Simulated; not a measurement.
## 31P NMR of paramagnetic Ni2P2O7

How far does Ni shift the 31P and 17O resonances of Ni2P2O7 at 320 K?

Main program and level: unnamed code; DFT, r2SCAN, plane-wave PAW, default files (PAW set soft_2), collinear spin, scalar-relativistic.

### Step 1. The starting structure

The structure is monoclinic, space group C2/m (No. 12). Conventional cell: a = 6.401 Å, b = 8.217 Å, c = 4.451 Å, α = 90.00°, β = 102.68°, γ = 90.00°. Nearest to Ni lie 6 O at 2.02 to 2.18 Å. Nearest to P lie 4 O at 1.52 to 1.56 Å. Nearest to O lie 1 P at 1.52 Å and 2 Ni at 2.05 to 2.18 Å. Nearest to O lie 1 P at 1.53 Å and 2 Ni at 2.02 Å. O has 2 P at 1.56 Å nearest. Farther neighbours and most contacts between anions are not listed.

Structure file:

```cif
data_structure
_symmetry_space_group_name_H-M 'C2/m'
_symmetry_Int_Tables_number 12
_cell_length_a 6.4006
_cell_length_b 8.2172
_cell_length_c 4.4509
_cell_angle_alpha 90.000
_cell_angle_beta 102.677
_cell_angle_gamma 90.000
_cell_volume 228.38
loop_
_atom_site_label
_atom_site_type_symbol
_atom_site_symmetry_multiplicity
_atom_site_Wyckoff_symbol
_atom_site_fract_x
_atom_site_fract_y
_atom_site_fract_z
_atom_site_occupancy
Ni1 Ni 4 h 0.50000 0.81330 0.50000 1
P1 P 4 i 0.22159 0.00000 0.90802 1
O1 O 8 j 0.23085 0.15486 0.72305 1
O2 O 4 i 0.38044 0.00000 0.21863 1
O3 O 2 a 0.00000 0.00000 0.00000 1
```

The cell is a computed entry of the Materials Project; it need not be the form that is stable at ambient conditions. The atoms were relaxed beforehand at this level of theory at fixed cell, with all moments parallel.

### Step 2. The ferromagnetic state

The hyperfine field is read from the state with all Ni moments parallel, which stands for the saturated paramagnet.

Contents of input.yaml:

```yaml
crystal:
  lattice:
    - [3.2002953073, -4.1085750438, 0.0]
    - [3.2002953073, 4.1085750438, 0.0]
    - [-0.9767453867, 0.0, 4.3423615933]
  atoms:
    - { symbol: Ni, position: [0.686698902, 0.313301098, 0.5], spin: 2.0 }
    - { symbol: Ni, position: [0.313301098, 0.686698902, 0.5], spin: 2.0 }
    - { symbol: P, position: [0.2215943849, 0.2215943849, 0.9080225801] }
    - { symbol: P, position: [0.7784056151, 0.7784056151, 0.0919774199] }
    - { symbol: O, position: [0.075992257, 0.3857051255, 0.7230515344] }
    - { symbol: O, position: [0.6142948745, 0.924007743, 0.2769484656] }
    - { symbol: O, position: [0.924007743, 0.6142948745, 0.2769484656] }
    - { symbol: O, position: [0.3857051255, 0.075992257, 0.7230515344] }
    - { symbol: O, position: [0.380437051, 0.380437051, 0.2186251517] }
    - { symbol: O, position: [0.619562949, 0.619562949, 0.7813748483] }
    - { symbol: O, position: [0.0, 0.0, 0.0] }
magnetization:
  spin_polarized: true
kpoints:
  mp_grid: { grid: [5, 5, 5] }
scf:
  lower_state_search: "off"
  occupations: { method: fermi_dirac, width: 0.02 }
hamiltonian:
  xc: r2scan
output:
  efg:
    contact_densities: true
    quadrupole_moments_barn: { Ni: 0.162, O: -0.02558 }
  forces: false
  write_density: true
  write_potential: true
  elf: true
  volumetric_format: npy
```

On the command line:

```sh
dft run input.yaml --threads 4 --pin off --max-ram 8192MiB --backend cpu --events-out ev --progress --plain --runs-dir out
```

Numbers of over 12 decimals in the logs are rounded to 6 here.

What it wrote:

```text
[a pick of lines, long numbers rounded; other set-up, energy and force rows are left out]
Functional definition: r2SCAN
Crystal: 11 atoms, lattice volume = 114.192 Å³
Basis set: ecut = 500 eV, 2915 PW (Γ), exchange–correlation on 160×160×144 points (64 copies of the dense FFT grid, shifted against one another)
Symmetry: 4 space group operations
Magnetic group: BNS 12.58 (UNI 65), of the structure as read, at distance tolerance 4.9e-5 Å
k-points: 39 of 125
Functional: x = r2scan, c = r2scan; τ floored in thin density (d = 2e-4 eV/Å³)
SCF iter   1: F=-17064.201834 eV  HF=-17211.543358 eV  |F-HF|=1.47e2  |Δ(HF+E_count)|=         —  Δρ=3.10e-1 (↑8.80e-2 ↓3.10e-1)  dr2=1.60e2  dr2_τ=2.98e-1  dr2_m=1.46e1  M=0.325 μB ∫|m|=0.441 μB  β_m=0.30  ethr=3.10e-3  ⟨swp⟩=7.1  Hψ=20129  notcnv=0  defer=18
preconditioner: auto → Kerker (q_TF=auto, 2.612 Å⁻¹)  [metal: Δε(μ)=0.011 eV  Ē_g=16.985 eV  σ=0.020 eV  W_gap=0.13  n_scr=32 (ndim 8)  ℏωp=29.5 eV  f_vac=0.008  D(μ)=7.05/eV (n_scr^D=72)]
SCF iter   2: F=-17186.680885 eV  HF=-17191.576160 eV  |F-HF|=4.90e0  |Δ(HF+E_count)|=    2.00e1  Δρ=7.03e-2 (↑5.80e-2 ↓7.03e-2)  dr2=1.02e1  dr2_τ=4.11e-1  dr2_m=8.80e-1  M=4.000 μB ∫|m|=4.021 μB  β_m=0.30  ethr=3.10e-3  ⟨swp⟩=4.0  Hψ=11903  notcnv=0  defer=286  κ⁻¹=1.0e0(r=1)
preconditioner: auto → Resta (q_TF=auto, 2.612 Å⁻¹)  ε∞=4.4  [insulator: Δε(μ)=0.304 eV  Ē_g=16.062 eV  σ=0.020 eV  W_gap=1.00  n_scr=32 (ndim 8)  ℏωp=29.5 eV  f_vac=0.006  D(μ)=0.00/eV (n_scr^D=0)  ε∞_Penn≈4.4]
SCF iter   3: F=-17190.392551 eV  HF=-17191.159433 eV  |F-HF|=7.67e-1  |Δ(HF+E_count)|=   4.17e-1  Δρ=4.81e-2 (↑3.29e-2 ↓4.81e-2)  dr2=4.35e0  dr2_τ=6.31e-2  dr2_m=5.10e-1  M=4.000 μB ∫|m|=4.043 μB  β_m=1.20  ethr=3.10e-3  ⟨swp⟩=2.9  Hψ=9526  notcnv=0  defer=439
SCF iter   4: F=-17191.624271 eV  HF=-17191.011552 eV  |F-HF|=6.13e-1  |Δ(HF+E_count)|=   1.48e-1  Δρ=2.60e-2 (↑2.60e-2 ↓2.56e-2)  dr2=1.95e0  dr2_τ=2.22e-2  dr2_m=4.13e-2  M=4.000 μB ∫|m|=4.164 μB  β_m=1.20  ethr=3.10e-3  ⟨swp⟩=2.6  Hψ=9451  notcnv=0  defer=522  κ⁻¹=1.0e0(r=1)
SCF iter   5: F=-17192.322674 eV  HF=-17191.956546 eV  |F-HF|=3.66e-1  |Δ(HF+E_count)|=   9.45e-1  Δρ=1.55e-2 (↑1.50e-2 ↓1.55e-2)  dr2=5.68e-1  dr2_τ=9.06e-3  dr2_m=1.33e-2  M=4.000 μB ∫|m|=4.152 μB  β_m=1.20  ethr=2.22e-3  ⟨swp⟩=2.8  Hψ=7879  notcnv=0  defer=522  κ⁻¹=3.4e-1(r=2)
SCF iter   6: F=-17192.536278 eV  HF=-17192.448918 eV  |F-HF|=8.74e-2  |Δ(HF+E_count)|=   4.92e-1  Δρ=7.54e-3 (↑7.51e-3 ↓7.54e-3)  dr2=1.18e-1  dr2_τ=2.33e-3  dr2_m=5.74e-4  M=4.000 μB ∫|m|=4.122 μB  β_m=1.20  ethr=6.46e-4  ⟨swp⟩=3.1  Hψ=7890  notcnv=0  defer=518  κ⁻¹=2.3e-2(r=3)
SCF iter   7: F=-17192.548181 eV  HF=-17192.543356 eV  |F-HF|=4.82e-3  |Δ(HF+E_count)|=   9.44e-2  Δρ=4.71e-3 (↑4.07e-3 ↓4.71e-3)  dr2=5.41e-2  dr2_τ=5.99e-4  dr2_m=2.50e-4  M=4.000 μB ∫|m|=4.104 μB  β_m=1.20  ethr=1.34e-4  ⟨swp⟩=3.3  Hψ=7861  notcnv=0  defer=556  κ⁻¹=5.3e-3(r=4)
SCF iter   8: F=-17192.554356 eV  HF=-17192.555522 eV  |F-HF|=1.17e-3  |Δ(HF+E_count)|=   1.22e-2  Δρ=1.40e-3 (↑1.40e-3 ↓1.30e-3)  dr2=8.17e-3  dr2_τ=1.11e-4  dr2_m=5.57e-5  M=4.000 μB ∫|m|=4.100 μB  β_m=1.20  ethr=6.15e-5  ⟨swp⟩=3.3  Hψ=7566  notcnv=0  defer=556  κ⁻¹=2.9e-3(r=5)
SCF iter   9: F=-17192.555869 eV  HF=-17192.553755 eV  |F-HF|=2.11e-3  |Δ(HF+E_count)|=   1.77e-3  Δρ=7.61e-4 (↑7.61e-4 ↓7.53e-4)  dr2=1.28e-3  dr2_τ=2.59e-5  dr2_m=1.20e-5  M=4.000 μB ∫|m|=4.101 μB  β_m=1.20  ethr=9.29e-6  ⟨swp⟩=2.9  Hψ=7488  notcnv=0  defer=556  κ⁻¹=2.5e-4(r=6)
SCF iter  10: F=-17192.556377 eV  HF=-17192.555387 eV  |F-HF|=9.90e-4  |Δ(HF+E_count)|=   1.63e-3  Δρ=4.90e-4 (↑4.56e-4 ↓4.90e-4)  dr2=4.68e-4  dr2_τ=1.10e-5  dr2_m=3.58e-6  M=4.000 μB ∫|m|=4.102 μB  β_m=1.20  ethr=1.45e-6  ⟨swp⟩=2.3  Hψ=7914  notcnv=0  defer=556  κ⁻¹=8.1e-5(r=7)
SCF iter  11: F=-17192.556456 eV  HF=-17192.556486 eV  |F-HF|=2.94e-5  |Δ(HF+E_count)|=   1.10e-3  Δρ=2.93e-4 (↑2.46e-4 ↓2.93e-4)  dr2=2.32e-4  dr2_τ=2.14e-6  dr2_m=1.91e-6  M=4.000 μB ∫|m|=4.102 μB  β_m=1.20  ethr=5.32e-7  ⟨swp⟩=2.0  Hψ=8008  notcnv=0  defer=556  κ⁻¹=1.4e-5(r=8)
SCF iter  12: F=-17192.556487 eV  HF=-17192.556497 eV  |F-HF|=1.06e-5  |Δ(HF+E_count)|=   1.14e-5  Δρ=8.63e-5 (↑8.63e-5 ↓8.53e-5)  dr2=3.00e-5  dr2_τ=3.31e-7  dr2_m=3.39e-7  M=4.000 μB ∫|m|=4.103 μB  β_m=1.20  ethr=2.63e-7  ⟨swp⟩=2.5  Hψ=7287  notcnv=0  defer=556  κ⁻¹=1.0e-5(r=8)
SCF iter  13: F=-17192.556494 eV  HF=-17192.556479 eV  |F-HF|=1.55e-5  |Δ(HF+E_count)|=   1.84e-5  Δρ=6.49e-5 (↑5.42e-5 ↓6.49e-5)  dr2=7.71e-6  dr2_τ=1.10e-7  dr2_m=1.11e-7  M=4.000 μB ∫|m|=4.103 μB  β_m=1.20  ethr=3.41e-8  ⟨swp⟩=2.6  Hψ=6692  notcnv=0  defer=556  κ⁻¹=5.0e-6(r=8)
SCF iter  14: F=-17192.556498 eV  HF=-17192.556496 eV  |F-HF|=2.45e-6  |Δ(HF+E_count)|=   1.72e-5  Δρ=2.74e-5 (↑2.53e-5 ↓2.74e-5)  dr2=1.29e-6  dr2_τ=2.60e-8  dr2_m=2.75e-8  M=4.000 μB ∫|m|=4.103 μB  β_m=1.20  ethr=8.77e-9  ⟨swp⟩=2.0  Hψ=7412  notcnv=0  defer=556  κ⁻¹=1.7e-5(r=8)
SCF iter  15: F=-17192.556499 eV  HF=-17192.556499 eV  |F-HF|=2.89e-7  |Δ(HF+E_count)|=   2.49e-6  Δρ=1.52e-5 (↑1.15e-5 ↓1.52e-5)  dr2=3.54e-7  dr2_τ=6.12e-9  dr2_m=9.60e-9  M=4.000 μB ∫|m|=4.103 μB  β_m=1.20  ethr=1.47e-9  ⟨swp⟩=2.0  Hψ=7309  notcnv=0  defer=556  κ⁻¹=3.7e-6(r=8)
SCF iter  16: F=-17192.556499 eV  HF=-17192.556499 eV  |F-HF|=6.65e-8  |Δ(HF+E_count)|=   2.47e-7  Δρ=6.47e-6 (↑6.36e-6 ↓6.47e-6)  dr2=8.72e-8  dr2_τ=1.38e-9  dr2_m=3.41e-10  M=4.000 μB ∫|m|=4.103 μB  β_m=1.20  ethr=1.14e-10  ⟨swp⟩=13.7  Hψ=22030  notcnv=0  κ⁻¹=4.3e-6(r=8)
SCF iter  17: F=-17192.556499 eV  HF=-17192.556499 eV  |F-HF|=9.18e-9  |Δ(HF+E_count)|=   6.73e-8  Δρ=2.00e-6 (↑1.81e-6 ↓2.00e-6)  dr2=7.44e-9  dr2_τ=1.39e-10  dr2_m=7.32e-11  M=4.000 μB ∫|m|=4.103 μB  ethr=9.91e-11  ⟨swp⟩=3.0  Hψ=9664  notcnv=0
SCF 1 converged in 17 iterations: F = -17192.556499 eV  dr2 = 7.44e-9
SCF converged after 17 iterations
Magnetization: 4.0000 μB (46.0000 up, 42.0000 down)
Absolute magnetization: 4.0984 μB (∫|ρ↑−ρ↓|, with the PAW one-centre terms)
Per-site moments (μB) at R_I (Å): [(1.697489, 0.833920), (1.697489, 0.833920), (0.00492071, 0.628559), (0.00492071, 0.628559), (0.061570, 0.628559), (0.061570, 0.628559), (0.061570, 0.628559), (0.061570, 0.628559), (0.070744, 0.629374), (0.070744, 0.629374), (0.00910844, 0.643567)]
Free energy (F): -17192.556499 eV
Fermi energy:    8.818772 eV
--- PAW observables at the nuclei: V_zz in 10²¹ V/m², potentials from the cell's mean, atoms counted from 1 ---
  atom   1  Ni V_zz =    +4.022016   η = 0.2070   by run symmetry: allowed   C_q = +15.7548 MHz
            electrostatic potential = -3566.366073 V   contact ρ = 130258.119992 e/Å³   contact ρ_s (e/Å³): all electrons -1.750619, valence +3.955522
  atom   2  Ni V_zz =    +4.022016   η = 0.2070   by run symmetry: allowed   C_q = +15.7548 MHz
            electrostatic potential = -3566.366073 V   contact ρ = 130258.119992 e/Å³   contact ρ_s (e/Å³): all electrons -1.750619, valence +3.955522
  atom   3  P  V_zz =    +6.503997   η = 0.0115   by run symmetry: allowed
            electrostatic potential = -1490.341831 V   contact ρ = 15981.833464 e/Å³   contact ρ_s (e/Å³): all electrons +0.211455, valence +0.198971
  atom   4  P  V_zz =    +6.503997   η = 0.0115   by run symmetry: allowed
            electrostatic potential = -1490.341831 V   contact ρ = 15981.833464 e/Å³   contact ρ_s (e/Å³): all electrons +0.211455, valence +0.198971
  atom   5  O  V_zz =    +9.188484   η = 0.8338   by run symmetry: allowed   C_q = -5.6833 MHz
            electrostatic potential = -622.990468 V   contact ρ = 2151.000722 e/Å³   contact ρ_s (e/Å³): all electrons +0.954233, valence +1.053129
  atom   6  O  V_zz =    +9.188484   η = 0.8338   by run symmetry: allowed   C_q = -5.6833 MHz
            electrostatic potential = -622.990468 V   contact ρ = 2151.000722 e/Å³   contact ρ_s (e/Å³): all electrons +0.954233, valence +1.053129
  atom   7  O  V_zz =    +9.188484   η = 0.8338   by run symmetry: allowed   C_q = -5.6833 MHz
            electrostatic potential = -622.990468 V   contact ρ = 2151.000722 e/Å³   contact ρ_s (e/Å³): all electrons +0.954233, valence +1.053129
  atom   8  O  V_zz =    +9.188484   η = 0.8338   by run symmetry: allowed   C_q = -5.6833 MHz
            electrostatic potential = -622.990468 V   contact ρ = 2151.000722 e/Å³   contact ρ_s (e/Å³): all electrons +0.954233, valence +1.053129
  atom   9  O  V_zz =    +9.753861   η = 0.7577   by run symmetry: allowed   C_q = -6.0330 MHz
            electrostatic potential = -622.921633 V   contact ρ = 2150.392291 e/Å³   contact ρ_s (e/Å³): all electrons +1.200802, valence +1.308077
  atom  10  O  V_zz =    +9.753861   η = 0.7577   by run symmetry: allowed   C_q = -6.0330 MHz
            electrostatic potential = -622.921633 V   contact ρ = 2150.392291 e/Å³   contact ρ_s (e/Å³): all electrons +1.200802, valence +1.308077
  atom  11  O  V_zz =   +15.390568   η = 0.0762   by run symmetry: allowed   C_q = -9.5194 MHz
            electrostatic potential = -621.818613 V   contact ρ = 2147.358702 e/Å³   contact ρ_s (e/Å³): all electrons +0.116725, valence +0.132489
--- Band table (eV; the first three rows and the last of 78) ---
  k-point 0 ↑: bands = ["-100.4694", "-100.4691", "-59.4383", "-59.4362", "-59.3317", "-59.3269", "-59.3087", "-59.3080", "-16.1400", "-14.2425", "-13.5633", "-12.5366", "-12.5041", "-12.4891", "-12.2588", "-4.3266", "-1.8547", "-0.2503", "0.2408", "0.6963", "0.7756", "1.3315", "1.5260", "1.8933", "2.5861", "2.6168", "2.9941", "3.6164", "3.9026", "4.1303", "4.4336", "4.4342", "4.5715", "4.9185", "5.3173", "5.6464", "5.7663", "5.8454", "5.9662", "6.0252", "6.0829", "6.3177", "6.4630", "6.5367", "6.6491", "6.9297", "12.3251", "16.1379", "16.1890", "16.2597", "16.4734", "16.9556", "17.9061", "18.2603", "19.4158", "19.8092", "20.4180"]
  k-point 1 ↑: bands = ["-100.4694", "-100.4691", "-59.4383", "-59.4362", "-59.3317", "-59.3269", "-59.3088", "-59.3080", "-16.0932", "-14.2487", "-13.5198", "-12.6519", "-12.5086", "-12.4781", "-12.2833", "-4.3976", "-1.4679", "-0.5609", "0.2545", "0.5778", "1.1128", "1.2985", "1.6694", "1.9417", "2.5428", "2.5841", "3.0330", "3.1661", "3.8849", "4.0462", "4.1793", "4.3935", "4.4549", "4.8149", "5.5281", "5.6846", "5.7939", "5.8623", "5.9282", "6.1113", "6.2515", "6.4242", "6.4608", "6.5792", "6.6139", "7.1514", "12.9467", "15.9805", "16.0444", "16.3189", "17.0274", "17.0397", "17.6295", "18.1067", "19.1626", "19.6223", "19.7375"]
  k-point 2 ↑: bands = ["-100.4694", "-100.4691", "-59.4383", "-59.4362", "-59.3317", "-59.3269", "-59.3088", "-59.3080", "-16.0123", "-14.2641", "-13.3949", "-12.9354", "-12.4663", "-12.4370", "-12.3492", "-4.5058", "-0.8537", "-0.5197", "-0.0225", "0.4818", "0.9198", "1.7651", "2.1132", "2.1259", "2.3043", "2.4429", "2.6679", "2.9582", "3.4337", "3.4338", "4.2921", "4.4552", "4.6037", "4.7021", "5.2159", "5.7232", "5.8294", "5.9577", "6.1372", "6.1979", "6.3761", "6.5400", "6.5588", "6.6694", "6.7456", "7.4713", "14.2421", "15.4160", "16.1823", "16.5590", "17.1923", "17.4940", "17.6146", "17.9116", "18.3533", "18.5943", "19.1192"]
  k-point 38 ↓: bands = ["-97.2263", "-97.2261", "-56.3071", "-56.3055", "-56.2599", "-56.2541", "-56.2459", "-56.2439", "-15.8884", "-14.2419", "-13.2566", "-12.6303", "-12.4283", "-12.3635", "-12.2108", "-4.3084", "-1.0218", "-0.6252", "0.0751", "0.9476", "1.1557", "1.6521", "1.9368", "2.8480", "3.0170", "3.1957", "3.5567", "3.9598", "4.2165", "4.3646", "4.6981", "4.9917", "5.2887", "5.5427", "5.6595", "5.6882", "6.7873", "6.8364", "6.9030", "7.2148", "7.2829", "7.4907", "10.1917", "10.5019", "10.5577", "10.6455", "14.9763", "15.2725", "16.0708", "16.7651", "17.0041", "17.4252", "17.7293", "17.8807", "18.1541", "19.0885", "19.2260"]
```

Run time: 38 s. Hardware: 4 threads of Arm Neoverse V1, shared host; peak memory 1 GiB; 2.4 min of CPU time.

The cell holds 4.00 μB on 2 Ni, so S = 1.00. The contact field is B = (2μ₀/3) μB ρ_s, 7.769 T for 1 e/Å³, and A_iso = γB/(2πS) sums over all ions. The valence part leaves out the polarisation of the shells that the files keep in the core (H has none; for Li and Na most or all inner electrons count as valence):

```csv
site,atom,atoms in cell,links to Ni,field (T),valence part (T),A_iso (MHz)
P,3,2,6 Ni through links of 118° (2) and 130 to 133° (4),1.64,1.55,28.3
O(1),5,4,bonded to 2 Ni at 2.05 to 2.18 Å,7.41,8.18,-42.8
O(2),9,2,bonded to 2 Ni at 2.02 Å,9.33,10.2,-53.9
O(3),11,1,no Ni within 3.2 Å,0.907,1.03,-5.24
```

[end of part 1 of 2]

[Logs are printed without paths, hosts, clocks, repeated set-up lines and the standing remarks that a program may print on its own settings, such as how far it seeks lower states.]

[Hosts, paths, dates, database ids (printed as entryN), source tags and the programs' standing remarks are cut or masked in the printed files.]
